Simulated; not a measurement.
# V_F in KPF6 (R-3), charge +1

How does the lattice of KPF6 (R-3) respond to V_F at charge +1, and which states lie at the filling edge? The model is a cell of 64 host atoms with 1 F taken out.

Main program and level: unnamed code; plane-wave PAW DFT, PBEsol; relaxation and single points of a defect supercell at fixed charge in a uniform background.

### Step 1. The structure

The cell holds 63 atoms: 8 K, 8 P and 47 F. Cell: a = 9.665 Å, b = 9.665 Å, c = 9.665 Å, α = 98.2°, β = 98.2°, γ = 98.2°. It derives from KPF6 (space group R-3). Nearest the centre at fractional (0.624, 0.463, 0.613): P57 at 1.63 Å, F32 at 2.29 Å, F51 at 2.29 Å, F14 at 2.31 Å, F37 at 2.31 Å, K41 at 2.91 Å, K56 at 2.91 Å, F44 at 2.94 Å. The cell carries charge +1.

As a file:

```xyz
63
Lattice="7.3059 4.2181 4.7174 -7.3059 4.2181 4.7174 0.0000 -8.4361 4.7174" Properties=species:S:1:pos:R:3 pbc="T T T"
K     0.0000    0.0000    3.5380
P     0.0000    0.0000    0.0000
F    -2.4695    1.5192    3.3042
F    -0.0809   -2.8983    3.3042
F    -2.5505   -1.3791    3.7719
F     0.0809    2.8983    3.7719
F     2.4695   -1.5192    3.7719
F     2.5505    1.3791    3.3042
K     0.0000   -4.2181    5.8967
P     0.0000   -4.2181    2.3587
F    -2.4695   -2.6988    5.6629
F    -0.0809   -7.1163    5.6629
F    -2.5505   -5.5971    6.1306
F     0.0809   -1.3198    6.1306
F     2.4695   -5.7373    6.1306
F     2.5505   -2.8390    5.6629
K    -3.6529    2.1090    5.8967
P    -3.6529    2.1090    2.3587
F    -6.1225    3.6283    5.6629
F    -3.7339   -0.7893    5.6629
F    -6.2034    0.7300    6.1306
F    -3.5720    5.0073    6.1306
F    -1.1834    0.5898    6.1306
F    -1.1025    3.4881    5.6629
K    -3.6529   -2.1090    8.2554
P    -3.6529   -2.1090    4.7174
F    -6.1225   -0.5898    8.0216
F    -3.7339   -5.0073    8.0216
F    -6.2034   -3.4881    8.4893
F    -3.5720    0.7893    8.4893
F    -1.1834   -3.6283    8.4893
F    -1.1025   -0.7300    8.0216
K     3.6529    2.1090    5.8967
P     3.6529    2.1090    2.3587
F     1.1834    3.6283    5.6629
F     3.5720   -0.7893    5.6629
F     1.1025    0.7300    6.1306
F     3.7339    5.0073    6.1306
F     6.1225    0.5898    6.1306
F     6.2034    3.4881    5.6629
K     3.6529   -2.1090    8.2554
P     3.6529   -2.1090    4.7174
F     3.5720   -5.0073    8.0216
F     1.1025   -3.4881    8.4893
F     3.7339    0.7893    8.4893
F     6.1225   -3.6283    8.4893
F     6.2034   -0.7300    8.0216
K     0.0000    4.2181    8.2554
P     0.0000    4.2181    4.7174
F    -2.4695    5.7373    8.0216
F    -0.0809    1.3198    8.0216
F    -2.5505    2.8390    8.4893
F     0.0809    7.1163    8.4893
F     2.4695    2.6988    8.4893
F     2.5505    5.5971    8.0216
K     0.0000    0.0000   10.6141
P     0.0000    0.0000    7.0761
F    -2.4695    1.5192   10.3803
F    -0.0809   -2.8983   10.3803
F    -2.5505   -1.3791   10.8480
F     0.0809    2.8983   10.8480
F     2.4695   -1.5192   10.8480
F     2.5505    1.3791   10.3803
```

Screening for the image-charge correction: ε∞ = (1.88, 1.88, 1.92), ε0 = (7.64, 7.64, 5.17), computed on the host (DFPT, PBEsol).

The cell's shortest repeat is 9.7 Å.

### Step 2. Relaxation, PBEsol

The atoms start from small random displacements. Forces are taken at one point at (¼, ¼, ¼). The cell holds 1 electron fewer than the neutral one, with a uniform background that keeps it neutral on the whole.

qp1.relax/input.yaml

```yaml
crystal:
  lattice:
    - [3.65294278, 2.1090275, 2.35869553]
    - [-3.65294278, 2.1090275, 2.35869553]
    - [0.0, -4.218055, 2.35869553]
  atoms:
    - { symbol: K, position: [0.5, 0.5, 0.5] }
    - { symbol: P, position: [0.0, 0.0, 0.0] }
    - { symbol: F, position: [0.24899503, 0.92503078, 0.22683984] }
    - { symbol: F, position: [0.22683984, 0.24899503, 0.92503078] }
    - { symbol: F, position: [0.07496922, 0.77316016, 0.75100497] }
    - { symbol: F, position: [0.77316016, 0.75100497, 0.07496922] }
    - { symbol: F, position: [0.75100497, 0.07496922, 0.77316016] }
    - { symbol: F, position: [0.92503078, 0.22683984, 0.24899503] }
  supercell: [2, 2, 2]
  defects: [{ vacancy: 42 }]
total_charge: 1
basis:
  ecutwfc: 420
  xc_grid: 2
hamiltonian:
  xc: pbesol
kpoints:
  mp_grid: { grid: [1, 1, 1], shift: [0.25, 0.25, 0.25] }
scf:
  occupations: { method: fixed }
  max_iter: 80
output:
  forces: true
  charged_corrections: { epsilon: [1.88, 1.88, 1.92], static_epsilon: [7.64, 7.64, 5.17] }
relax:
  f_tol: 0.02
  max_steps: 80
  random_displacement: { seed: 2104 }
checkpoint:
  write: "../qp1.relax.run"
  compress: false
  write_wavefunctions: true
  write_every: 100000
```

Launch:

```sh
$ dft run input.yaml --threads 4 --pin off --max-ram 6594MiB --backend cpu --events-out ev --progress --plain --runs-dir out
```

Numbers of over 12 decimals in the logs are rounded to 6 here.

Output:

```text
[... repeated set-up lines and file paths are left out, and long positions are rounded to six places ...]
Engine: dft, aarch64-unknown-linux-gnu
Pseudopotentials: kind: paw
Pseudopotential: K, paw, valence charge 9, recommended cutoff 420 eV (normal), K.paw
Pseudopotential: P, paw, valence charge 5, recommended cutoff 420 eV (normal), P.paw
Pseudopotential: F, paw, valence charge 7, recommended cutoff 420 eV (normal), F.paw
Functional definition: PBEsol
  exchange = pbesol_x
  correlation = pbesol_c
Crystal: 63 atoms, lattice volume = 872.244 Å³
Basis set: ecut = 420 eV, 17013 PW (Γ), exchange–correlation on 144×144×144 points (8 copies of the dense FFT grid, shifted against one another)
Bands: 283, of which v1, the nominal top of the filled ones, is band 220 counted from 1 (219 counted from 0)
Symmetry: 1 space group operations
k-points: 1
Non-local potential: K, projectors of the file, l = 0: 3, l = 1: 2, l = 2: 2
Non-local potential: P, projectors of the file, l = 0: 2, l = 1: 2, l = 2: 2
Non-local potential: F, projectors of the file, l = 0: 2, l = 1: 2, l = 2: 1
PAW form: soft (Blöchl's): semilocal exchange-correlation on the pseudo side does not see the compensation charge
PAW frozen core: K, regenerated for the run's functional, and the local potential with it (the file was generated under x = pbe(κ = 0.804, μ = 0.219515), c = pbe(β = 0.066725))
PAW frozen core: P, regenerated for the run's functional, and the local potential with it (the file was generated under x = pbe(κ = 0.804, μ = 0.219515), c = pbe(β = 0.066725))
PAW frozen core: F, regenerated for the run's functional, and the local potential with it (the file was generated under x = pbe(κ = 0.804, μ = 0.219515), c = pbe(β = 0.066725))
PAW one-centre angular grid: K, 110 points (default); XC on 64 Gauss nodes
PAW one-centre angular grid: P, 110 points (default); XC on 64 Gauss nodes
PAW one-centre angular grid: F, 110 points (default); XC on 64 Gauss nodes
Initial density: superposition of atomic densities (neutral atoms scaled as one to the charged cell's electrons: chi_scale 0, normalization atom), corrected by the library's trained network
Initial wavefunctions: pseudopotential atomic-orbital guess
Functional: x = pbesol(κ = 0.804, μ = 0.123457), c = pbesol(β = 0.046)
SCF iter   1: F=—  HF=-55716.110431 eV  |F-HF|=—  |Δ(HF+E_count)|=         —  Δρ=9.53e-3  dr2=1.22e0  ethr=1.77e-3  ⟨swp⟩=6.0  Hψ=1048  notcnv=0  defer=61
preconditioner: auto → Resta (q_TF=auto, 2.434 Å⁻¹)  ε∞=2.8  [insulator: Δε(μ)=3.514 eV  Ē_g=19.900 eV  n_scr=212 (ndim 8)  ℏωp=26.4 eV  f_vac=0.186  ε∞_Penn≈2.8]
SCF iter   2: F=—  HF=-55715.730723 eV  |F-HF|=—  |Δ(HF+E_count)|=   3.80e-1  Δρ=3.84e-3  dr2=3.46e-1  ethr=2.77e-4  ⟨swp⟩=3.0  Hψ=506  notcnv=0  defer=61
SCF iter   3: F=—  HF=-55715.593327 eV  |F-HF|=—  |Δ(HF+E_count)|=   1.37e-1  Δρ=2.68e-3  dr2=7.78e-2  ethr=7.87e-5  ⟨swp⟩=4.0  Hψ=511  notcnv=0  defer=61
SCF iter   4: F=—  HF=-55715.565079 eV  |F-HF|=—  |Δ(HF+E_count)|=   2.82e-2  Δρ=9.01e-4  dr2=1.03e-2  ethr=1.77e-5  ⟨swp⟩=4.0  Hψ=524  notcnv=0  defer=61
SCF iter   5: F=—  HF=-55715.563528 eV  |F-HF|=—  |Δ(HF+E_count)|=   1.55e-3  Δρ=6.11e-4  dr2=2.00e-3  ethr=2.35e-6  ⟨swp⟩=3.0  Hψ=512  notcnv=0  defer=61
SCF iter   6: F=—  HF=-55715.565064 eV  |F-HF|=—  |Δ(HF+E_count)|=   1.54e-3  Δρ=1.71e-4  dr2=1.67e-4  ethr=4.55e-7  ⟨swp⟩=2.0  Hψ=505  notcnv=0  defer=61
SCF iter   7: F=—  HF=-55715.565156 eV  |F-HF|=—  |Δ(HF+E_count)|=   9.20e-5  Δρ=5.83e-5  dr2=2.03e-5  ethr=3.80e-8  ⟨swp⟩=3.0  Hψ=459  notcnv=0  defer=61
SCF iter   8: F=-55715.565167 eV  HF=-55715.565166 eV  |F-HF|=1.01e-6  |Δ(HF+E_count)|=   1.02e-5  Δρ=2.68e-5  dr2=4.39e-6  ethr=2.27e-9  ⟨swp⟩=5.0  Hψ=913  notcnv=0
SCF 1 converged in 8 iterations: F = -55715.565167 eV  dr2 = 4.39e-6
  greatest PAW one-centre occupation: 0.986 electrons in one spin orbital (limit 2), on the K atom at site 8 (counted from 0), in its partial waves of l = 0
relax step   1: F+E_penalty+E_count = -55715.56516711 eV  Δ(F+E_penalty+E_count) = +0.000e0 eV  max|allowed force component| = 6.149e0 eV/Å  Δτ_max = 0.0000 Å  (8 SCF iters, dr2 threshold 1.00e-5 eV, accepted)
[... the SCF cycles and remarks between the steps are left out from here to the last step ...]
relax step   2: F+E_penalty+E_count = -55717.85264580 eV  Δ(F+E_penalty+E_count) = -2.287e0 eV  max|allowed force component| = 4.171e0 eV/Å  Δτ_max = 0.1950 Å  (7 SCF iters, dr2 threshold 1.00e-4 eV, accepted)
relax step   3: F+E_penalty+E_count = -55719.45688122 eV  Δ(F+E_penalty+E_count) = -1.604e0 eV  max|allowed force component| = 7.744e-1 eV/Å  Δτ_max = 0.1288 Å  (7 SCF iters, dr2 threshold 1.00e-4 eV, accepted)
relax step   4: F+E_penalty+E_count = -55719.57250934 eV  Δ(F+E_penalty+E_count) = -1.156e-1 eV  max|allowed force component| = 6.495e-1 eV/Å  Δτ_max = 0.0871 Å  (6 SCF iters, dr2 threshold 3.75e-5 eV, accepted)
relax step   5: F+E_penalty+E_count = -55719.62730145 eV  Δ(F+E_penalty+E_count) = -5.479e-2 eV  max|allowed force component| = 1.675e-1 eV/Å  Δτ_max = 0.2000 Å  (7 SCF iters, dr2 threshold 2.64e-5 eV, accepted)
relax step   6: F+E_penalty+E_count = -55719.66661827 eV  Δ(F+E_penalty+E_count) = -3.932e-2 eV  max|allowed force component| = 2.466e-1 eV/Å  Δτ_max = 0.2000 Å  (7 SCF iters, dr2 threshold 1.87e-6 eV, accepted)
relax step   7: F+E_penalty+E_count = -55719.69139399 eV  Δ(F+E_penalty+E_count) = -2.478e-2 eV  max|allowed force component| = 5.528e-1 eV/Å  Δτ_max = 0.1949 Å  (7 SCF iters, dr2 threshold 4.04e-6 eV, accepted)
relax step   8: F+E_penalty+E_count = -55719.74201953 eV  Δ(F+E_penalty+E_count) = -5.063e-2 eV  max|allowed force component| = 3.064e-2 eV/Å  Δτ_max = 0.1839 Å  (5 SCF iters, dr2 threshold 1.00e-4 eV, accepted)
relax step   9: F+E_penalty+E_count = -55719.74202969 eV  Δ(F+E_penalty+E_count) = -1.016e-5 eV  max|allowed force component| = 3.234e-2 eV/Å  Δτ_max = 0.0000 Å  (5 SCF iters, accepted)
relax step  10: F+E_penalty+E_count = -55719.74593685 eV  Δ(F+E_penalty+E_count) = -3.907e-3 eV  max|allowed force component| = 3.541e-2 eV/Å  Δτ_max = 0.0673 Å  (8 SCF iters, accepted)
relax step  11: F+E_penalty+E_count = -55719.74706909 eV  Δ(F+E_penalty+E_count) = -1.132e-3 eV  max|allowed force component| = 2.601e-2 eV/Å  Δτ_max = 0.0447 Å  (6 SCF iters, dr2 threshold 1.25e-6 eV, accepted)
relax step  12: F+E_penalty+E_count = -55719.74760957 eV  Δ(F+E_penalty+E_count) = -5.405e-4 eV  max|allowed force component| = 2.104e-2 eV/Å  Δτ_max = 0.0392 Å  (7 SCF iters, accepted)
relax step  13: F+E_penalty+E_count = -55719.74787635 eV  Δ(F+E_penalty+E_count) = -2.668e-4 eV  max|allowed force component| = 1.117e-2 eV/Å  Δτ_max = 0.0231 Å  (6 SCF iters, accepted)
SCF iter   1: F=—  HF=-55719.746088 eV  |F-HF|=—  |Δ(HF+E_count)|=         —  Δρ=1.08e-3  dr2=1.70e-3  ethr=5.06e-6  ⟨swp⟩=7.0  Hψ=696  notcnv=0  defer=61
SCF iter   2: F=—  HF=-55719.746103 eV  |F-HF|=—  |Δ(HF+E_count)|=   1.48e-5  Δρ=5.47e-4  dr2=4.17e-4  ethr=3.86e-7  ⟨swp⟩=2.0  Hψ=307  notcnv=0  defer=61
SCF iter   3: F=—  HF=-55719.746157 eV  |F-HF|=—  |Δ(HF+E_count)|=   5.35e-5  Δρ=6.01e-5  dr2=1.74e-5  ethr=9.49e-8  ⟨swp⟩=2.0  Hψ=332  notcnv=0  defer=61
SCF iter   4: F=—  HF=-55719.748003 eV  |F-HF|=—  |Δ(HF+E_count)|=   1.85e-3  Δρ=2.33e-5  dr2=2.78e-6  ethr=3.95e-9  ⟨swp⟩=3.0  Hψ=463  notcnv=0  defer=61
SCF iter   5: F=—  HF=-55719.748002 eV  |F-HF|=—  |Δ(HF+E_count)|=   1.29e-7  Δρ=6.02e-6  dr2=2.37e-7  ethr=6.33e-10  ⟨swp⟩=2.0  Hψ=444  notcnv=0  defer=61
SCF iter   6: F=-55719.748003 eV  HF=-55719.748003 eV  |F-HF|=2.14e-8  |Δ(HF+E_count)|=   2.11e-7  Δρ=3.10e-6  dr2=5.53e-8  ethr=2.27e-11  ⟨swp⟩=5.0  Hψ=924  notcnv=0
SCF 14 converged in 6 iterations: F = -55719.748003 eV  dr2 = 5.53e-8
relax step  14: F+E_penalty+E_count = -55719.74800261 eV  Δ(F+E_penalty+E_count) = -1.263e-4 eV  max|allowed force component| = 1.140e-2 eV/Å  Δτ_max = 0.0226 Å  (6 SCF iters, accepted)
NSCF: frozen V_eff on 1 k-points
the band table was solved once a step of the walk had ended and its energy, with any forces and stress, was formed, with the checks that follow a solve (1300 applications of the Hamiltonian). They found nothing against the state; [...]
SCF converged after 6 iterations
Free energy (F): -55719.748003 eV
Harris-Foulkes:  -55719.748003 eV  (|F-HF|=2.14e-8)
Internal energy: -55719.748003 eV  (E = F + TS)
E sigma→0 (E₀):  -55719.748003 eV
Fermi energy:    0.480012 eV
--- Per-component energies (eV) ---
  E_band       = -3487.749377
  E_kinetic    = 12396.990804
  E_local      = -38118.134195  (includes V_loc(G=0)·N_el)
  E_nonlocal   = 3795.173927
  E_hartree    = 14204.554221
  E_xc         = -5263.057850
  E_vxc        = -6576.797674  (∫ρ·V_xc dr)
  E_paw        = -19630.640130  (= ΣΔE_a)
  E_vpaw       = -3394.184024  (= ΣTr[D̂ρ^β])
  E_aug_tail   = 0.096797  (compensation charges beyond the density's cutoff)
  E_ewald      = -23107.958230
  E_core_change = 3.226654  (= ΣΔE_core)
  E_smearing   = -0.000000  (= −TS)
  E_closure    = -0.000000  (closes the sum)
  E_deformation_potential = 10.754480  (in the stress; not in F)
  Σ components = -55719.748003   (vs F -55719.748003, Δ=0.00e0)
--- Forces (eV/Å), atoms counted from 1 ---
  atom   1  K      0.00000368     0.00050334     0.00007017
  atom   2  P     -0.00199021    -0.00055204    -0.01139758
  [... 11 atoms left out ...]
  atom  14  F      0.00272587     0.00417428    -0.00011826
  [... 17 atoms left out ...]
  atom  32  F      0.00062112     0.00343122    -0.00239394
  [... 4 atoms left out ...]
  atom  37  F      0.00197818     0.00051952    -0.00209185
  [... 3 atoms left out ...]
  atom  41  K     -0.00038818     0.00040414     0.00069916
  [... 2 atoms left out ...]
  atom  44  F     -0.00284775     0.00007694    -0.00044192
  atom  45  F      0.00198537     0.00094529    -0.00166191
  [... 5 atoms left out ...]
  atom  51  F      0.00201873    -0.00491866    -0.00073098
  [... 4 atoms left out ...]
  atom  56  K      0.00044719     0.00075584     0.00024917
  atom  57  P     -0.00839802     0.00024504     0.00536612
  [... 4 atoms left out ...]
  atom  62  F     -0.00184460     0.00017818     0.00019935
  [... 1 atom left out ...]
  max |Σ_I F_I| component: 4.89e-5 eV/Å
--- Charged-cell corrections in eV (Makov–Payne, q = +1.000 e, ε = [7.640, 7.640, 5.170]) ---
  F (periodic)     = -55719.748003  (uncorrected; the corrections below are reported, never added to it)
  E_corr1          = +0.318792  (monopole, q²α_M/2ε̄L, of the cell on which ε is isotropic)
  F Makov-Payne    = -55719.429211  (F + E_corr1; no measured alignment; for a localised charge, not one spread in a band: unchecked)
  no potential alignment in this run, which stands beside a crystal: run the host's input off dft write-host-input, and read the two finished runs by dft place-levels (neither reads a slab, a wire or a sheet, whose cell leaves a vacuum)
--- Band table (eV) ---
  k-point 0: bands = ["-25.2187", "-25.1643", "-25.1215", "-24.9551", [... 275 left out ...] "13.4946", "13.5307", "13.5988", "13.6095"]
--- Relaxed structure (14 steps of the walk, 14 accepted, 0 SCFs on fresh bases) ---
  F+E_penalty+E_count = -55719.74800261 eV   max|allowed force component| = 1.140e-2 eV/Å
  atoms:
    - { symbol: K, position: [0.234677, 0.234344, 0.229152] }
    - { symbol: P, position: [-0.003153, -0.001894, -0.004821] }
    [... 11 atoms left out ...]
    - { symbol: F, position: [0.404957, 0.383074, 0.573467] }
    [... 17 atoms left out ...]
    - { symbol: F, position: [0.470747, 0.617602, 0.632284] }
    [... 4 atoms left out ...]
    - { symbol: F, position: [0.489175, 0.382772, 0.371204] }
    [... 3 atoms left out ...]
    - { symbol: K, position: [0.759625, 0.234935, 0.756901] }
    [... 2 atoms left out ...]
    - { symbol: F, position: [0.544023, 0.394071, 0.870707] }
    - { symbol: F, position: [0.889734, 0.377193, 0.533124] }
    [... 5 atoms left out ...]
    - { symbol: F, position: [0.641606, 0.542021, 0.527886] }
    [... 4 atoms left out ...]
    - { symbol: K, position: [0.755615, 0.761185, 0.762666] }
    - { symbol: P, position: [0.477560, 0.499797, 0.501522] }
    [... 4 atoms left out ...]
    - { symbol: F, position: [0.872297, 0.533758, 0.883318] }
    [... 1 atom left out ...]
```

Wall time 2 min (4 threads of Arm Neoverse V2, shared host); peak memory 1.6 GiB.

The steps of the relaxation:

| step | energy less that of the first step (eV) | largest force component (eV/Å) |
| --- | --- | --- |
| 1 | 0.0000 | 6.1488 |
| 2 | -2.2875 | 4.1713 |
| 3 | -3.8917 | 0.7744 |
| 4 | -4.0073 | 0.6495 |
| 5 | -4.0621 | 0.1675 |
| 6 | -4.1015 | 0.2466 |
| 7 | -4.1262 | 0.5528 |
| 8 | -4.1769 | 0.0306 |
| 9 | -4.1769 | 0.0323 |
| 10 | -4.1808 | 0.0354 |
| 11 | -4.1819 | 0.0260 |
| 12 | -4.1824 | 0.0210 |
| 13 | -4.1827 | 0.0112 |
| 14 | -4.1828 | 0.0114 |

The atoms that moved most (Å, from the sites as typed, ahead of the random displacement, the mean shift of all atoms taken out):

| atom | dx | dy | dz | length |
| --- | --- | --- | --- | --- |
| F51 | 0.801 | -0.783 | 0.055 | 1.122 |
| F37 | -0.333 | -0.187 | -0.263 | 0.464 |
| F14 | 0.071 | -0.197 | 0.295 | 0.362 |
| F23 | -0.204 | 0.047 | 0.264 | 0.337 |
| K1 | -0.005 | 0.042 | -0.242 | 0.245 |
| P57 | -0.170 | -0.111 | -0.097 | 0.225 |
| K17 | -0.178 | 0.126 | -0.031 | 0.220 |
| K48 | -0.003 | 0.201 | 0.038 | 0.204 |

The largest force component ends at 0.0114 eV/Å, within the tolerance of 0.02 eV/Å. The energy fell by 4.18 eV, counted from the randomly displaced start.

The atoms nearest to the centre after the run:

| atom | distance (Å) |
| --- | --- |
| F51 | 1.219 |
| P57 | 1.771 |
| F14 | 2.111 |
| F32 | 2.264 |
| F37 | 2.472 |
| F44 | 2.846 |
| F45 | 2.974 |
| K56 | 3.044 |

(Part 1 of 2 ends here.)

[Logs are printed without paths, hosts, clocks, repeated set-up lines and the standing remarks that a program may print on its own settings, such as how far it seeks lower states.]

[Hosts, paths, dates, database ids (printed as entryN), source tags and the programs' standing remarks are cut or masked in the printed files.]

[A defect's name tells the site on which it was built; relaxed atoms can leave that site.]

[For some hosts the program warned that the k-mesh of the response run may be too coarse for force constants and the static dielectric constant; such warnings are not shown here.]
